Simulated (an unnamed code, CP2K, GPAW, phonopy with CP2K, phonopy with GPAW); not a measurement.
# Ta (Im-3m): phonons from several programs

Aim: the phonons of Ta (Im-3m) from the forces of several programs and bases.

Program: the unnamed code. Level of theory: DFT PBE, scalar-relativistic, plane waves, PAW (first level). Results are calculated unless marked as measured.

## Step 1: The starting structure

Symmetry: Im-3m, No. 229, cubic system. Conventional cell: a = 3.303 Å, b = 3.303 Å, c = 3.303 Å, α = 90.00°, β = 90.00°, γ = 90.00°. Nearest to Ta lie 8 Ta at 2.86 Å.

Structure file:

```cif
data_structure
_symmetry_space_group_name_H-M 'P 1'
_symmetry_Int_Tables_number 1
_cell_length_a 2.8601
_cell_length_b 2.8601
_cell_length_c 2.8601
_cell_angle_alpha 70.529
_cell_angle_beta 109.471
_cell_angle_gamma 70.529
_cell_volume 18.01
loop_
_atom_site_label
_atom_site_type_symbol
_atom_site_fract_x
_atom_site_fract_y
_atom_site_fract_z
_atom_site_occupancy
Ta1 Ta 0.00000 0.00000 0.00000 1
```

## Step 2: A first look

A cheap run with smearing and empty bands tells whether the crystal has a gap, which sets the smearing width and the k meshes later on.

File input.yaml:

```yaml
crystal:
  lattice:
    - [1.65128, 1.65128, 1.65128]
    - [-1.65128, 1.65128, 1.65128]
    - [-1.65128, -1.65128, 1.65128]
  atoms:
    - { symbol: Ta, position: [0.0, 0.0, 0.0] }
kpoints:
  mp_grid: { grid: [8, 8, 8] }
hamiltonian:
  xc: pbe
scf:
  occupations: { method: gaussian, width: 0.1 }
output:
  forces: true
  stress: true
  eigenvalues: true
```

Run with:

```sh
dft run input.yaml --threads 4 --pin off --max-ram 17408MiB --backend cpu --events-out ev --progress --plain --runs-dir out
```

Numbers of over 12 decimals in the logs are rounded to 6 here.

The log of the run:

```text
Engine: dft, aarch64-unknown-linux-gnu
Pseudopotentials: kind: paw
Pseudopotential: Ta, paw, valence charge 13, recommended cutoff 420 eV (normal), Ta.paw
Functional definition: PBE
  parameter kappa = 0.804
  parameter beta = 0.066725
  exchange = pbe_x(kappa = kappa, mu = beta*pi^2/3)
  correlation = pbe_c(beta = beta)
Crystal: 1 atoms, lattice volume = 18.010 Å³
Basis set: ecut = 420 eV, 369 PW (Γ), exchange–correlation on 40×40×40 points (8 copies of the dense FFT grid, shifted against one another)
Bands: 11, of which v1, the nominal top of the filled ones, is band 7 counted from 1 (6 counted from 0)
Symmetry: 48 space group operations
Space group: Im-3m (ITA 229), of the structure as read, at distance tolerance 2.6e-5 Å
k-points: 29 of 512
Non-local potential: Ta, projectors of the file, l = 0: 3, l = 1: 2, l = 2: 2, l = 3: 1
[...]
E_vpaw       = -113.113399  (= ΣTr[D̂ρ^β])
  E_aug_tail   = 0.000163  (compensation charges beyond the density's cutoff)
  E_ewald      = -1340.811443
  E_smearing   = -0.003767  (= −TS)
  E_closure    = 0.000000  (closes the sum)
  Σ components = -9932.274308   (vs F -9932.274308, Δ=0.00e0)
--- Forces (eV/Å), atoms counted from 1 ---
  atom   1  Ta    -0.00000000    -0.00000000    -0.00000000
  max |Σ_I F_I| component: 9.35e-32 eV/Å
--- Stress (GPa, compression-positive) ---
        0.986716      -0.000000       0.000000
       -0.000000       0.986716       0.000000
        0.000000      -0.000000       0.986716
  P = ⅓ Tr σ = 0.9867 GPa (9.867 kbar)
--- Band table (eV; the first three rows and the last of 29) ---
  k-point 0: bands = [... 3 lower, -14.3474, 10.7439, 19.3946, 19.3946, 19.3946, 22.6671, 22.6671, 33.2623]
  k-point 1: bands = [... 3 lower, -14.3484, 11.4171, 18.9726, 19.2137, 20.0738, 22.1294, 22.6797, 33.7962]
  k-point 2: bands = [... 3 lower, -14.3510, 13.0292, 18.1057, 18.5668, 21.9968, 22.0818, 22.8531, 33.5332]
  k-point 28: bands = [... 3 lower, -15.1693, 14.8430, 14.8430, 25.5081, 25.5081, 25.5081, 27.2561, 27.2561]
[key lines of the parts left out:]
SCF converged after 6 iterations
Free energy (F): -9932.274308 eV
Fermi energy:    18.663777 eV
```

Elapsed: 0.8 s, on 4 threads of Arm Neoverse V1, shared host; peak memory 0.25 GiB; 1.1 s of CPU time.

Worked out from the results:

```yaml
pressure: 0.9867 GPa
volume_per_atom: 18.01 Å³
gap_on_the_k_mesh: 0 eV
```

No gap opens on this mesh, so smearing is kept; the start stands at 0.99 GPa.

## Step 3: Relaxation

Harmonic phonons need atoms free of forces, and the cell at zero pressure is wanted, so the reference level first brings cell and atoms to rest.

input.yaml, the sections that differ from step 2:

```yaml
kpoints:
  mp_grid: { grid: [18, 18, 18] }
relax:
  adjacent_minimum: "off"
  f_tol: 0.005
  max_steps: 80
  cell: { stress_tol: 0.05 }
# crystal, hamiltonian, scf, output: as in step 2
```

The log of the run:

```text
[...]
Crystal: 1 atoms, lattice volume = 18.010 Å³
Basis set: ecut = 420 eV, 369 PW (Γ), exchange–correlation on 40×40×40 points (8 copies of the dense FFT grid, shifted against one another)
Bands: 11, of which v1, the nominal top of the filled ones, is band 7 counted from 1 (6 counted from 0)
Symmetry: 48 space group operations
[...]
k-points: 195 of 5832
[...]
SCF iter   1: F=—  HF=-9932.252077 eV  |F-HF|=—  |Δ(HF+E_count)|=         —  Δρ=2.10e-3  dr2=2.06e-4  ethr=1.77e-3  ⟨swp⟩=5.2  Hψ=12019  notcnv=0
[...]
SCF iter   6: F=-9932.252003 eV  HF=-9932.252003 eV  |F-HF|=5.46e-12  |Δ(HF+E_count)|=   2.18e-9  Δρ=4.35e-7  dr2=1.24e-11  ethr=4.48e-11  ⟨swp⟩=3.0  Hψ=7099  notcnv=0
SCF 1 converged in 6 iterations: F = -9932.252003 eV  dr2 = 1.24e-11
[...]
relax step   1: F+E_penalty+E_count = -9932.25200288 eV  Δ(F+E_penalty+E_count) = +0.000e0 eV  max|allowed force component| = 0.000e0 eV/Å  Δτ_max = 0.0000 Å  P = +2.934 GPa  Ω = 18.010 Å³  (6 SCF iters, dr2 threshold 1.00e-7 eV, accepted)
[...]
relax step   2: F+E_penalty+E_count = -9932.23429016 eV  Δ(F+E_penalty+E_count) = +1.771e-2 eV  max|allowed force component| = 0.000e0 eV/Å  Δτ_max = 0.0000 Å  P = -7.682 GPa  Ω = 19.074 Å³  energy of the carried Pulay correction = -3.659e-4 eV  (4 SCF iters, dr2 threshold 1.00e-7 eV, rejected (line search))
[...]
relax step   4: F+E_penalty+E_count = -9932.25432242 eV  Δ(F+E_penalty+E_count) = -1.311e-5 eV  max|allowed force component| = 0.000e0 eV/Å  Δτ_max = 0.0000 Å  P = -0.003 GPa  Ω = 18.277 Å³  energy of the carried Pulay correction = -9.381e-5 eV  (2 SCF iters, dr2 threshold 6.68e-8 eV, accepted)
[...]
relax step   5: F+E_penalty+E_count = -9932.25442099 eV  Δ(F+E_penalty+E_count) = -9.857e-5 eV  max|allowed force component| = 0.000e0 eV/Å  Δτ_max = 0.0000 Å  P = +0.003 GPa  Ω = 18.277 Å³  stress off target by 3.40e-3 GPa  SCF on the basis re-selected at this cell (its energy is not comparable with the rows above)  (4 SCF iters)
basis re-selected at this cell: Δ(F+E_penalty+E_count) = -9.857e-5 eV, ΔP = +0.006 GPa vs the last step (what re-selecting the basis moved, of the pressure what is left beyond the Pulay correction that the steps carried, after the strain that the cell walked since its last selection, with what the two solves' SCF thresholds leave and, on support functions, any second-order correction that the steps lacked; it is no measure of the basis error at this ecutwfc). This SCF's stress stands 3.40e-3 GPa from its target on what of the cell is left free (relax.cell.stress_tol is 5.00e-2 GPa) and its largest allowed force component is 0.00e0 eV/Å (relax.f_tol is 5.00e-3 eV/Å): [rest of the remark cut]
SCF converged after 4 iterations
Free energy (F): -9932.254421 eV
[...]
Internal energy: -9932.248337 eV  (E = F + TS)
E sigma→0 (E₀):  -9932.251379 eV
Entropy (-TS):   -0.006084 eV (-6.084 meV/atom)
Fermi energy:    18.343534 eV
[...]
--- Stress (GPa, compression-positive) ---
        0.003403      -0.000000       0.000000
       -0.000000       0.003403      -0.000000
       -0.000000       0.000000       0.003403
  P = ⅓ Tr σ = 0.0034 GPa (0.034 kbar)
--- Band table (eV; the first three rows and the last of 195) ---
  k-point 0: bands = [... 3 lower, -14.7453, 10.4895, 19.0684, 19.0684, 19.0684, 22.2914, 22.2914, 32.8943]
  k-point 1: bands = [... 3 lower, -14.7455, 10.6247, 18.9798, 19.0436, 19.2013, 22.1450, 22.2915, 33.0167]
  k-point 2: bands = [... 3 lower, -14.7460, 11.0170, 18.7356, 18.9385, 19.5958, 21.8380, 22.2994, 33.3258]
  k-point 194: bands = [... 3 lower, -15.5290, 14.6147, 14.6147, 25.0569, 25.0569, 25.0569, 26.8112, 26.8112]
--- Relaxed structure (4 steps of the walk, 3 accepted, 1 SCFs on fresh bases) ---
  F+E_penalty+E_count = -9932.25442099 eV   max|allowed force component| = 0.000e0 eV/Å   (the final SCF, on the basis selected at the relaxed cell)
  cell:  # Å, volume = 18.2772 Å³
    - [1.659395, 1.659395, 1.659395]
    - [-1.659395, 1.659395, 1.659395]
    - [-1.659395, -1.659395, 1.659395]
  atoms:
    - { symbol: Ta, position: [0.0, 0.0, 0.0] }
```

Run time: 3.3 s. Hardware: 4 threads; peak memory 0.33 GiB.

Step by step:

| step | energy less that of the first step (eV) | largest force component (eV/Å) | pressure (GPa) | volume (Å³) |
| --- | --- | --- | --- | --- |
| 1 | 0.0000 | 0.0000 | 2.93 | 18.01 |
| 2 | 0.0177 | 0.0000 | -7.68 | 19.07 |
| 3 | -0.0023 | 0.0000 | -0.16 | 18.29 |
| 4 | -0.0023 | 0.0000 | 0.00 | 18.28 |
| 5* | -0.0024 | 0.0000 | 0.00 | 18.28 |

Relaxation steps marked * repeat the geometry before them on a plane-wave basis chosen anew for their cell, so energy and pressure can jump there. Relaxation step 2 was tried and not accepted.

| conventional cell, symmetrised | before | after | change |
| --- | --- | --- | --- |
| a (Å) | 3.303 | 3.319 | +0.5 % |
| b (Å) | 3.303 | 3.319 | +0.5 % |
| c (Å) | 3.303 | 3.319 | +0.5 % |
| volume (Å³/atom) | 18.01 | 18.28 | +1.5 % |

The relaxed structure:

```xyz
1
Lattice="1.6594 1.6594 1.6594 -1.6594 1.6594 1.6594 -1.6594 -1.6594 1.6594" Properties=species:S:1:pos:R:3 pbc="T T T"
Ta    0.0000    0.0000    0.0000
```

Worked out from the results:

| Quantity | Value |
| --- | --- |
| pressure | 0.003403 GPa |
| volume per atom | 18.28 Å³ |

## Step 4: Tight relaxation

Linear response wants forces and stress near zero, so the relaxation is tightened. Mesh or smearing change with it, which can move the cell a little.

File input.yaml:

```yaml
crystal:
  lattice:
    - [1.6593948206, 1.6593948206, 1.6593948206]
    - [-1.6593948206, 1.6593948206, 1.6593948206]
    - [-1.6593948206, -1.6593948206, 1.6593948206]
  atoms:
    - { symbol: Ta, position: [0.0, 0.0, 0.0] }
kpoints:
  mp_grid: { grid: [20, 20, 20] }
hamiltonian:
  xc: pbe
scf:
  occupations: { method: methfessel_paxton, width: 0.15 }
output:
  forces: true
  stress: true
  eigenvalues: true
relax:
  adjacent_minimum: "off"
  f_tol: 0.001
  max_steps: 60
  cell: { stress_tol: 0.01 }
```

The log of the run:

```text
[...]
Crystal: 1 atoms, lattice volume = 18.277 Å³
Basis set: ecut = 420 eV, 369 PW (Γ), exchange–correlation on 40×40×40 points (8 copies of the dense FFT grid, shifted against one another)
Bands: 11, of which v1, the nominal top of the filled ones, is band 7 counted from 1 (6 counted from 0)
Symmetry: 48 space group operations
[...]
k-points: 256 of 8000
[...]
SCF iter   1: F=—  HF=-9932.251208 eV  |F-HF|=—  |Δ(HF+E_count)|=         —  Δρ=2.13e-3  dr2=2.49e-4  ethr=1.77e-3  ⟨swp⟩=5.1  Hψ=15433  notcnv=0
[...]
SCF iter   5: F=-9932.251212 eV  HF=-9932.251212 eV  |F-HF|=1.69e-8  |Δ(HF+E_count)|=   8.30e-8  S|Δr|=    0.00e0  Δρ=2.59e-5  dr2=3.46e-8  ethr=7.69e-10  ⟨swp⟩=4.8  Hψ=9794  notcnv=0
SCF 1 converged in 5 iterations: F = -9932.251212 eV  dr2 = 3.46e-8
[...]
relax step   1: F+E_penalty+E_count = -9932.25121172 eV  Δ(F+E_penalty+E_count) = +0.000e0 eV  max|allowed force component| = 0.000e0 eV/Å  Δτ_max = 0.0000 Å  P = +0.104 GPa  Ω = 18.277 Å³  (5 SCF iters, dr2 threshold 1.00e-7 eV, accepted)
[...]
relax step   2: F+E_penalty+E_count = -9932.25117529 eV  Δ(F+E_penalty+E_count) = +3.643e-5 eV  max|allowed force component| = 0.000e0 eV/Å  Δτ_max = 0.0000 Å  P = -0.303 GPa  Ω = 18.315 Å³  energy of the carried Pulay correction = -1.300e-5 eV  (3 SCF iters, dr2 threshold 2.72e-8 eV, rejected (line search))
[...]
relax step   4: F+E_penalty+E_count = -9932.25121470 eV  Δ(F+E_penalty+E_count) = -3.173e-6 eV  max|allowed force component| = 0.000e0 eV/Å  Δτ_max = 0.0000 Å  P = +0.000 GPa  Ω = 18.287 Å³  stress off target by 1.12e-5 GPa  SCF on the basis re-selected at this cell (its energy is not comparable with the rows above)  (3 SCF iters)
[...]
SCF converged after 3 iterations
Stability not checked: this state was not tested for a lower state beside it, because cold or Methfessel-Paxton smearing, or corrected tetrahedra, fill the levels in a way that the test cannot read (fill_not_monotonic; see scf.lower_state_search)
Free energy (F): -9932.251215 eV
[...]
Internal energy: -9932.251587 eV  (E = F + TS)
E sigma→0 (E₀):  -9932.251308 eV
Entropy (-TS):   0.000373 eV (0.373 meV/atom)
Fermi energy:    18.301070 eV
[...]
--- Stress (GPa, compression-positive) ---
        0.000011      -0.000000      -0.000000
       -0.000000       0.000011       0.000000
        0.000000      -0.000000       0.000011
  P = ⅓ Tr σ = 0.0000 GPa (0.000 kbar)
--- Band table (eV; the first three rows and the last of 256) ---
  k-point 0: bands = [... 3 lower, -14.7635, 10.4804, 19.0546, 19.0546, 19.0546, 22.2761, 22.2761, 32.8815]
  k-point 1: bands = [... 3 lower, -14.7636, 10.5901, 18.9826, 19.0350, 19.1622, 22.1557, 22.2761, 32.9812]
  k-point 2: bands = [... 3 lower, -14.7641, 10.9102, 18.7811, 18.9553, 19.4823, 21.8847, 22.2811, 33.2432]
  k-point 255: bands = [... 3 lower, -15.5457, 14.6059, 14.6059, 25.0379, 25.0379, 25.0379, 26.7949, 26.7949]
--- Relaxed structure (3 steps of the walk, 2 accepted, 1 SCFs on fresh bases) ---
[...]
cell:  # Å, volume = 18.2868 Å³
    - [1.659687, 1.659687, 1.659687]
    - [-1.659687, 1.659687, 1.659687]
    - [-1.659687, -1.659687, 1.659687]
  atoms:
    - { symbol: Ta, position: [0.0, 0.0, 0.0] }
```

It took 3.3 s on 4 threads; peak memory 0.34 GiB.

Little changed from the start: no atom moved by 0.005 Å and no cell edge by 0.1 %.

Numbers from this step:

| Quantity | Value |
| --- | --- |
| pressure | 1.12e-5 GPa |
| volume per atom | 18.29 Å³ |

The pressure is down to 1.1e-5 GPa, small enough for phonons.

## Step 5: Reference phonons by linear response

Linear response needs no supercell and no finite shift, so it serves as the reference.

File input.yaml:

```yaml
crystal:
  lattice:
    - [1.6596865129, 1.6596865129, 1.6596865129]
    - [-1.6596865129, 1.6596865129, 1.6596865129]
    - [-1.6596865129, -1.6596865129, 1.6596865129]
  atoms:
    - { symbol: Ta, position: [0.0, 0.0, 0.0] }
kpoints:
  mp_grid: { grid: [18, 18, 18] }
hamiltonian:
  xc: pbe
scf:
  occupations: { method: fermi_dirac, width: 0.1 }
output:
  eigenvalues: true
phonons:
  method: dfpt
  qmesh: [3, 3, 3]
  temperatures: { t_max: 1000, t_step: 50 }
  qpath:
    path:
      - [[0.0, 0.0, 0.0], [0.5, 0.5, -0.5], [0.5, 0.0, -0.5], [0.0, 0.0, 0.0], [0.75, 0.25, -0.25], [0.5, 0.5, -0.5]]
      - [[0.75, 0.25, -0.25], [0.5, 0.0, -0.5]]
    npoints: 12
```

The log of the run:

```text
[...]
Crystal: 1 atoms, lattice volume = 18.287 Å³
Basis set: ecut = 420 eV, 369 PW (Γ), exchange–correlation on 40×40×40 points (8 copies of the dense FFT grid, shifted against one another)
Bands: 11, of which v1, the nominal top of the filled ones, is band 7 counted from 1 (6 counted from 0)
Symmetry: 48 space group operations
k-points: 195 of 5832
[...]
SCF iter   1: F=—  HF=-9932.272774 eV  |F-HF|=—  |Δ(HF+E_count)|=         —  Δρ=2.06e-3  dr2=1.98e-4  ethr=1.77e-3  ⟨swp⟩=5.1  Hψ=11987  notcnv=0
[...]
SCF iter   7: F=-9932.272737 eV  HF=-9932.272737 eV  |F-HF|=1.82e-12  |Δ(HF+E_count)|=  9.09e-12  Δρ=1.91e-7  dr2=2.06e-12  ethr=1.00e-12  ⟨swp⟩=5.8  Hψ=7837  notcnv=0
SCF 1 converged in 7 iterations: F = -9932.272737 eV  dr2 = 2.06e-12
[...]
NSCF: frozen V_eff on 195 k-points
WARN: eigensolver did not converge in 2 slots of this pass, the one above among them; of largest residual over every band (k=91): 1 band(s) unlocked (lowest unlocked band 10, counted from 0; max residual 1.88e-5 eV among the unlocked bands, 1.88e-5 eV over every band); of lowest unlocked band (k=18): band 10
[...]
DFPT response loops at q = (0, 0, 0) (fractional): preconditioner auto → Kerker (q_TF=auto, 2.577 Å⁻¹) (partly filled bands, converged f_vac=0.000); β = 1.00, the filter's whole step (`scf.mixing.beta` (0.50) is not read by the response loops under this deck's `scf.mixing.preconditioner`; to damp them name `kerker` or `kerker_dos`, under which they read `scf.mixing.beta`, and type it under 1.00, their step now; both keys bind the ground state too); Broyden in place of MSR1
[...]
SCF converged after 7 iterations
Free energy (F): -9932.272737 eV
[...]
Internal energy: -9932.228875 eV  (E = F + TS)
E sigma→0 (E₀):  -9932.250806 eV
Entropy (-TS):   -0.043862 eV (-43.862 meV/atom)
Fermi energy:    18.338734 eV
[...]
--- Band table (eV; the first three rows and the last of 195) ---
  k-point 0: bands = [... 3 lower, -14.7571, 10.4805, 19.0579, 19.0579, 19.0579, 22.2791, 22.2791, 32.8811]
  k-point 1: bands = [... 3 lower, -14.7572, 10.6157, 18.9694, 19.0332, 19.1907, 22.1328, 22.2792, 33.0034]
  k-point 2: bands = [... 3 lower, -14.7577, 11.0077, 18.7253, 18.9281, 19.5850, 21.8260, 22.2871, 33.3123]
  k-point 194: bands = [... 3 lower, -15.5395, 14.6069, 14.6069, 25.0426, 25.0426, 25.0426, 26.7956, 26.7956]
--- Phonons (Γ-DFPT): 1 representative perturbation + reference (Σ response iterations 3) ---
  ASR residual: 2.705e-4 → 0.000e0 eV/Å²; symmetrization residual: 4.169e-13 eV/Å²
  ASR residual per site (eV/Å²): 2.71e-4
  Γ frequencies (cm⁻¹): 0.00 0.00 0.00
--- Phonons (arbitrary-q DFPT): 4 irreducible q on the 3×3×3 mesh ---
  q = [0.0000, 0.0000, 0.0000] (star 1, of the zone-centre solve; hermiticity 3.60e-10, symmetrization 1.54e-9): -0.00 -0.00 0.00
  q = [0.0000, 0.0000, 0.3333] (star 12, 2 solved perturbations in 4707 linear systems a pass and spin channel, the states on 3078 of 5832 k-point pairs; hermiticity 2.03e-7, symmetrization 1.02e-7): 78.01 108.32 127.71
  q = [0.0000, 0.3333, -0.3333] (star 8, 1 solved perturbation on 3078 of 5832 k-point pairs; hermiticity 3.08e-7, symmetrization 1.54e-7): 86.23 128.13 128.13
[...]
sum rule: each row above includes the acoustic sum rule's correction from the zone centre's row sums; it moved no ω² by more than (0.64 cm⁻¹)²
  mesh force constants: q→R imaginary residual 0.00e0; ASR residual 2.705e-4 → 0.000e0 eV/Å²; symmetrization residual 1.243e-14 eV/Å²
  interpolated dispersion: 74 rows × 3 modes
  density of states and harmonic sums: on the 27×27×27 q-mesh, interpolated from the force constants of a 3×3×3 supercell (no non-analytic term)
  largest difference from the sums on the solved wave vectors: F 2.61e-2 eV, S 3.57e-5 and C_V 9.56e-6 eV/K
  zero-point energy: 0.021090 eV/cell   skipped modes (ω ≤ 0): 3   left out of the sums: 5.08e-5 of the cell's modes: C_V's classical limit lies that fraction below 3 k_B per atom; for a crystal, a wire or a layer, F and S can be off by more, and a phonons.interpolated_qmesh denser along its periods is the remedy for the sampling
```

It took 42 s on 4 threads; peak memory 1.6 GiB; 2.7 min of CPU time.

Numbers from this step:

```
sum-rule residual before enforcement                               : 2.71e-4 eV/Å²
lowest frequency on the path                                       : 0 cm⁻¹
share of modes beyond 3i cm⁻¹ on the dense interpolated mesh       : 0
mean frequency                                                     : 113.4 cm⁻¹
Debye temperature (second moment)                                  : 216 K
logarithmic mean frequency                                         : 110 cm⁻¹
lowest mode on the q mesh (acoustic ones at the zone centre apart) : 78.01 cm⁻¹
zero-point energy per atom                                         : 21.09 meV
heat capacity at 300 K                                             : 24.31 J/(mol atoms K)
vibrational entropy at 300 K                                       : 41.23 J/(mol atoms K)
```

Frequencies (cm⁻¹) at each irreducible wavevector; negative means imaginary. Frequencies by wavevector:

| q (fractions) | star | mode 1 | mode 2 | mode 3 |
| --- | --- | --- | --- | --- |
| 0 0 0 | 1 | 0 | 0 | 0 |
| 0 0 0.3333 | 12 | 78.01 | 108.3 | 127.7 |
| 0 0.3333 -0.3333 | 8 | 86.23 | 128.1 | 128.1 |
| 0.3333 0.3333 0.3333 | 6 | 140.3 | 143.4 | 143.4 |

The lowest mode on the 3×3×3 mesh, acoustic ones at Γ apart, lies at 78 cm⁻¹.

(Part 1 of 2 ends here.)

[Host names and launcher messages were left out of these logs when they were recorded.]

[Logs are printed without paths, hosts, clocks, repeated set-up lines and the standing remarks that a program may print on its own settings, such as how far it seeks lower states.]

[Hosts, paths, dates, database ids (printed as entryN), source tags and the programs' standing remarks are cut or masked in the printed files.]
